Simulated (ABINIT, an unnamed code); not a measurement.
Planning a run of ABINIT 10.8.3.22 (patched build) on Na2H6Pt (Fm-3m). The input:

```
acell 3*1.0 Angstrom
rprim 
  0.000000000000 3.629315950000 3.629315950000
  3.629315950000 0.000000000000 3.629315950000
  3.629315950000 3.629315950000 0.000000000000
ntypat 3
znucl 11 1 78
natom 9
typat 1 1 2 2 2 2 2 2 3
xred 
  0.750000000000 0.750000000000 0.750000000000
  0.250000000000 0.250000000000 0.250000000000
  0.774464350000 0.774464350000 0.225535650000
  0.225535650000 0.774464350000 0.225535650000
  0.774464350000 0.225535650000 0.225535650000
  0.225535650000 0.225535650000 0.774464350000
  0.774464350000 0.225535650000 0.774464350000
  0.225535650000 0.774464350000 0.774464350000
  0.000000000000 0.000000000000 0.000000000000
pp_dirpath "pseudos"
pseudos "Na.upf, H.upf, Pt.upf"
ecut 38
ngkpt 4 4 4
nshiftk 1
shiftk 0 0 0
kptopt 1
chksymbreak 0
istwfk *1
occopt 1
irdwfk 1
optdriver 3
nband 84
ecuteps 4.2
inclvkb 2
awtr 1
symchi 1
indata_prefix "in"
outdata_prefix "out"
tmpdata_prefix "tmp"
```

```sh
abinit run.abi > log
```

Question: How long will it take on 1 MPI rank of Arm Neoverse V2, shared host, and how much memory?

It took 3.4 min; on shared hardware allow 1.7 min to 6.9 min. Peak host memory was 0.76 GiB.

[Paths, hosts, dates, memory and timing lines, banners, echoed tables and standing remarks are left out of the program output.]

[Logs are printed without paths, hosts, clocks, repeated set-up lines and the standing remarks that a program may print on its own settings, such as how far it seeks lower states.]

[Runs of the session that timed out or met a known fault of the program may be left out.]

[Hosts, paths, dates, database ids (printed as entryN), source tags and the programs' standing remarks are cut or masked in the printed files.]

[G0W0 gaps are taken among the corrected bands and points alone; a level outside them can change the order at an edge.]

[Where the unnamed code stands beside ABINIT at settings called matched, ABINIT's density can come from a denser mesh and the files from another edition; pairs whose starting gaps differed by over 0.03 eV were left out, so agreement reads better than it is.]
